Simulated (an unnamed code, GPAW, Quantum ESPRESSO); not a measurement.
**Monolayer T-Tl2O: surface electronic structure**

Wanted: the bands by layer, the work function or ionisation potential, and valence spectra of monolayer T-Tl2O. Spin–orbit coupling is left out of the bands unless a step names it.

Calculated with the unnamed code, Quantum ESPRESSO 7.5 and GPAW 26.7.0; DFT, LDA, plane-wave PAW, default files, scalar-relativistic, in the first sound run; inputs show where later runs differ.

## Step 1: Set-up

Symmetry: C2/m, No. 12, monoclinic system. The conventional cell has a = 6.132 Å, b = 3.546 Å, c = 13.300 Å, α = 90.00°, β = 98.87°, γ = 90.00°. Nearest to Tl lie 3 O at 2.54 to 2.55 Å. Nearest to Tl lie 3 O at 2.54 Å. Nearest to O lie 6 Tl at 2.54 to 2.55 Å. Farther neighbours and most contacts between anions are not listed.

As a file:

```cif
data_structure
_symmetry_space_group_name_H-M 'P 1'
_symmetry_Int_Tables_number 1
_cell_length_a 3.5419
_cell_length_b 3.5419
_cell_length_c 13.2998
_cell_angle_alpha 97.672
_cell_angle_beta 97.672
_cell_angle_gamma 60.085
_cell_volume 142.89
loop_
_atom_site_label
_atom_site_type_symbol
_atom_site_fract_x
_atom_site_fract_y
_atom_site_fract_z
_atom_site_occupancy
Tl1 Tl 0.28385 0.28385 0.86573 1
Tl2 Tl 0.12589 0.12589 0.36405 1
Tl3 Tl 0.71615 0.71615 0.13427 1
Tl4 Tl 0.87411 0.87411 0.63595 1
O5 O 0.57845 0.57845 0.75068 1
O6 O 0.42155 0.42155 0.24932 1
```

## Step 2: The crystal that the slab is cut from

The crystal itself, as given and without relaxation, is the reference for what the surface changes.

Contents of input.yaml:

```yaml
crystal:
  lattice:
    - [3.0660860718, -1.7732463181, 0.0]
    - [3.0660860718, 1.7732463181, 0.0]
    - [-2.0510648873, 0.0, 13.1407245881]
  atoms:
    - { symbol: Tl, position: [0.28385081, 0.28385081, 0.86572677] }
    - { symbol: Tl, position: [0.12589373, 0.12589373, 0.36405256] }
    - { symbol: Tl, position: [0.71614919, 0.71614919, 0.13427323] }
    - { symbol: Tl, position: [0.87410627, 0.87410627, 0.63594744] }
    - { symbol: O, position: [0.5784501, 0.5784501, 0.75068327] }
    - { symbol: O, position: [0.4215499, 0.4215499, 0.24931673] }
kpoints:
  mp_grid: { grid: [10, 10, 2] }
scf:
  occupations: { method: fermi_dirac, width: 0.02 }
  n_extra_bands: 12
hamiltonian:
  xc: lda
  pseudopotentials: { kind: paw }
output:
  forces: true
  stress: true
  efg: { contact_densities: true }
  dos:
    projected: true
    de: 0.05
    e_range: [-30, 12]
    nscf_kmesh: { grid: [14, 14, 4] }
```

Run with:

```bash
$ dft run input.yaml --threads 4 --pin off --max-ram 12288MiB --backend cpu --events-out ev --progress --plain --runs-dir out
```

Numbers of over 12 decimals in the logs are rounded to 6 here.

The log of the run:

```text
scf.n_extra_bands = 12 over 32 filled bands (N_el = 64.0): the run solves 44 bands
Tl: output.efg is read without spin–orbit coupling, which moves field gradients at and beside such atoms by some per cent and up to a factor of two; PAW files take it under magnetization.noncollinear and magnetization.spin_orbit
Engine: dft, x86_64-unknown-linux-gnu
Pseudopotentials: kind: paw
Pseudopotential: Tl, paw, valence charge 13, recommended cutoff 420 eV (normal), Tl.paw
Pseudopotential: O, paw, valence charge 6, recommended cutoff 420 eV (normal), O.paw
Functional definition: SPW92
  exchange = slater_x
  correlation = pw_c
Crystal: 6 atoms, lattice volume = 142.890 Å³
Basis set: ecut = 420 eV, 2755 PW (Γ)
Bands: 44, of which v1, the nominal top of the filled ones, is band 32 counted from 1 (31 counted from 0)
Symmetry: 4 space group operations
Space group: C2/m (ITA 12), of the structure as read, at distance tolerance 5.2e-5 Å
k-points: 62 of 200
Non-local potential: Tl, projectors of the file, l = 0: 2, l = 1: 2, l = 2: 2, l = 3: 1
Non-local potential: O, projectors of the file, l = 0: 2, l = 1: 2, l = 2: 1
PAW form: soft (Blöchl's): semilocal exchange-correlation on the pseudo side does not see the compensation charge
PAW frozen core: Tl, regenerated for the run's functional, and the local potential with it (the file was generated under x = pbe(κ = 0.804, μ = 0.219515), c = pbe(β = 0.066725))
PAW frozen core: O, regenerated for the run's functional, and the local potential with it (the file was generated under x = pbe(κ = 0.804, μ = 0.219515), c = pbe(β = 0.066725))
PAW one-centre angular grid: Tl, 590 points (default); XC on 64 Gauss nodes
PAW one-centre angular grid: O, 110 points (default); XC on 64 Gauss nodes
Initial density: superposition of atomic densities (neutral atoms: chi_scale 0, normalization atom), corrected by the library's trained network
Initial wavefunctions: pseudopotential atomic-orbital guess
Functional: x = slater, c = lda
SCF iter   1: F=—  HF=-45694.949646 eV  |F-HF|=—  |Δ(HF+E_count)|=         —  Δρ=1.27e-2  dr2=2.33e-1  ethr=1.77e-3  ⟨swp⟩=6.1  Hψ=11175  notcnv=0  defer=2
preconditioner: auto → Resta (q_TF=auto, 2.386 Å⁻¹)  ε∞=4.3  [insulator: Δε(μ)=0.442 eV  Ē_g=13.664 eV  σ=0.020 eV  W_gap=1.00  n_scr=38 (ndim 8)  ℏωp=24.9 eV  f_vac=0.022  D(μ)=0.00/eV (n_scr^D=0)  ε∞_Penn≈4.3]
SCF iter   2: F=—  HF=-45694.922285 eV  |F-HF|=—  |Δ(HF+E_count)|=   2.74e-2  Δρ=8.32e-3  dr2=1.07e-1  ethr=3.64e-4  ⟨swp⟩=2.0  Hψ=5523  notcnv=0  defer=416
SCF iter   3: F=—  HF=-45694.904834 eV  |F-HF|=—  |Δ(HF+E_count)|=   1.75e-2  Δρ=1.64e-3  dr2=3.71e-3  ethr=1.67e-4  ⟨swp⟩=2.0  Hψ=3058  notcnv=0  defer=427
SCF iter   4: F=—  HF=-45694.903754 eV  |F-HF|=—  |Δ(HF+E_count)|=   1.08e-3  Δρ=3.76e-4  dr2=1.63e-4  ethr=5.79e-6  ⟨swp⟩=2.1  Hψ=3816  notcnv=0  defer=427
SCF iter   5: F=—  HF=-45694.903754 eV  |F-HF|=—  |Δ(HF+E_count)|=   4.98e-7  Δρ=8.03e-5  dr2=2.58e-5  ethr=2.55e-7  ⟨swp⟩=2.9  Hψ=4175  notcnv=0  defer=427
SCF iter   6: F=—  HF=-45694.903749 eV  |F-HF|=—  |Δ(HF+E_count)|=   4.86e-6  Δρ=3.63e-5  dr2=3.06e-6  ethr=4.03e-8  ⟨swp⟩=2.7  Hψ=4176  notcnv=0  defer=427
SCF iter   7: F=—  HF=-45694.903750 eV  |F-HF|=—  |Δ(HF+E_count)|=   2.21e-7  Δρ=1.29e-5  dr2=9.84e-7  ethr=4.78e-9  ⟨swp⟩=2.1  Hψ=3958  notcnv=0  defer=427
SCF iter   8: F=—  HF=-45694.903750 eV  |F-HF|=—  |Δ(HF+E_count)|=   1.17e-7  Δρ=5.88e-6  dr2=1.20e-7  ethr=1.54e-9  ⟨swp⟩=2.6  Hψ=3801  notcnv=0  defer=427
SCF iter   9: F=-45694.903750 eV  HF=-45694.903750 eV  |F-HF|=2.18e-11  |Δ(HF+E_count)|=   1.01e-8  Δρ=1.01e-6  dr2=2.04e-9  ethr=1.56e-10  ⟨swp⟩=7.3  Hψ=10837  notcnv=0
SCF 1 converged in 9 iterations: F = -45694.903750 eV  dr2 = 2.04e-9
  greatest PAW one-centre occupation: 0.966 electrons in one spin orbital (limit 2), on the Tl atom at site 3 (counted from 0), in its partial waves of l = 2
NSCF: frozen V_eff on 219 k-points
SCF converged after 9 iterations
Free energy (F): -45694.903750 eV
Harris-Foulkes:  -45694.903750 eV  (|F-HF|=2.18e-11)
Internal energy: -45694.903750 eV  (E = F + TS)
E sigma→0 (E₀):  -45694.903750 eV
Entropy (-TS):   -0.000000 eV (-0.000 meV/atom)
Fermi energy:    7.520770 eV
--- Per-component energies (eV) ---
  E_band       = -62.916289
  E_kinetic    = 1675.223942
  E_local      = -4971.047065  (includes V_loc(G=0)·N_el)
  E_nonlocal   = 1387.486991
  E_hartree    = 1885.323802
  E_xc         = -1058.509828
  E_vxc        = -755.645051  (∫ρ·V_xc dr)
  E_paw        = -39763.958882  (= ΣΔE_a)
  E_vpaw       = -1169.589256  (= ΣTr[D̂ρ^β])
  E_aug_tail   = 0.004924  (compensation charges beyond the density's cutoff)
  E_ewald      = -4849.055233
  E_core_change = -0.372400  (= ΣΔE_core)
  E_smearing   = -0.000000  (= −TS)
  E_closure    = -0.000000  (closes the sum)
  Σ components = -45694.903750   (vs F -45694.903750, Δ=0.00e0)
--- Forces (eV/Å), atoms counted from 1 ---
  atom   1  Tl     0.00353552    -0.00000000    -0.27573677
  atom   2  Tl     0.00012807    -0.00000000    -0.28734576
  atom   3  Tl    -0.00353552     0.00000000     0.27573677
  atom   4  Tl    -0.00012807     0.00000000     0.28734576
  atom   5  O      0.00202748     0.00000000    -0.00681624
  atom   6  O     -0.00202748    -0.00000000     0.00681624
  max |Σ_I F_I| component: 0.00e0 eV/Å
--- Stress (GPa, compression-positive) ---
       -3.625053      -0.000000       0.003224
       -0.000000      -3.651240       0.000000
        0.003224       0.000000      -3.610092
  P = ⅓ Tr σ = -3.6288 GPa (-36.288 kbar)
--- PAW observables at the nuclei: V_zz in 10²¹ V/m², potentials from the cell's mean, atoms counted from 1 ---
  atom   1  Tl V_zz =   -11.037860   η = 0.0204   by run symmetry: allowed
            electrostatic potential = -17133.064686 V   contact ρ = 15225369.937290 e/Å³
  atom   2  Tl V_zz =   -10.954394   η = 0.0247   by run symmetry: allowed
            electrostatic potential = -17133.069618 V   contact ρ = 15225371.494416 e/Å³
  atom   3  Tl V_zz =   -11.037860   η = 0.0204   by run symmetry: allowed
            electrostatic potential = -17133.064686 V   contact ρ = 15225369.937290 e/Å³
  atom   4  Tl V_zz =   -10.954394   η = 0.0247   by run symmetry: allowed
            electrostatic potential = -17133.069618 V   contact ρ = 15225371.494416 e/Å³
  atom   5  O  V_zz =    -1.343705   η = 0.0233   by run symmetry: allowed
            electrostatic potential = -626.314243 V   contact ρ = 2129.091017 e/Å³
  atom   6  O  V_zz =    -1.343705   η = 0.0233   by run symmetry: allowed
            electrostatic potential = -626.314243 V   contact ρ = 2129.091017 e/Å³
--- Band table (eV; the first three rows and the last of 62) ---
  k-point 0: bands = [... 28 lower, 5.9519, 5.9532, 5.9564, 7.1881, 7.8155, 10.8052, 11.8924, 15.9788, ... 8 higher]
  k-point 1: bands = [... 28 lower, 5.9532, 5.9564, 6.3060, 6.3154, 9.1556, 9.1826, 13.9469, 13.9890, ... 8 higher]
  k-point 2: bands = [... 28 lower, 5.9064, 5.9107, 5.9813, 7.1926, 8.3335, 11.0790, 11.7928, 14.5347, ... 8 higher]
  k-point 61: bands = [... 28 lower, 5.4444, 5.4449, 6.9373, 7.0478, 7.8016, 8.0376, 10.1359, 10.3481, ... 8 higher]
```

Run time: 15 s. Hardware: 4 threads of Intel Xeon Platinum 8488C (Sapphire Rapids), shared host; peak memory 0.9 GiB; 57 s of CPU time.

This step gave:

```yaml
free_energy: -45694.9037 eV
fermi_energy: 7.521 eV
symmetry_operations: 4
pressure: -3.629 GPa
gap_on_the_k_mesh: 0.5794 eV
zero_of_energy: valence-band maximum
share_of_occupied_states_in_no_projected_shell: 0.0016 of the occupied states in the window
```

The spectra weight each projected shell by its atomic cross section (Dirac–Hartree–Slater) and angular factor, for linear light with the analyser at 0° from the polarisation. Broadening, on top of any smearing of the DOS itself: a Gaussian of 0.15 eV and a Lorentzian of 0.2 eV plus 0.08 times the binding energy (full widths), Fermi edge at 300 K. Curves are cut 10 eV under the photon energy, above any shell that the free atom's threshold puts out of reach, or at the lower edge of the window: 8.9 eV at 21.2 eV, 18.1 eV at 40.8 eV, 18.1 eV at 900 eV, 18.1 eV at 1486.7 eV and 18.1 eV at 9251.7 eV. Dipole terms alone, which is rough above 3 keV; no background, satellites or final-state effects.

How the area divides among the shells (%):

| shell | 21.2 eV | 40.8 eV | 900 eV | 1486.7 eV | 9251.7 eV |
| --- | --- | --- | --- | --- | --- |
| Tl 6s | 4.4 | 0.0 | 2.6 | 2.4 | 8.8 |
| Tl 6p | 11.4 | 0.4 | 0.6 | 0.7 | 2.0 |
| Tl 5d | 0.0 | 85.4 | 90.1 | 93.5 | 87.7 |
| O 2s | 0.0 | 1.5 | 5.8 | 3.2 | 1.4 |
| O 2p | 84.2 | 12.6 | 1.0 | 0.3 | 0.0 |

At this lattice the functional leaves a pressure of -3.6 GPa, which narrows the bands against the functional's own equilibrium.

(Continued in part 2 of 7.)

[Logs are printed without paths, hosts, clocks, repeated set-up lines and the standing remarks that a program may print on its own settings, such as how far it seeks lower states.]

[Hosts, paths, dates, database ids (printed as entryN), source tags and the programs' standing remarks are cut or masked in the printed files.]

[Maps of the electrostatic potential energy from the unnamed code leave out the sawtooth potential of an applied field or a dipole correction, so their vacuum need not be flat; work functions include it.]
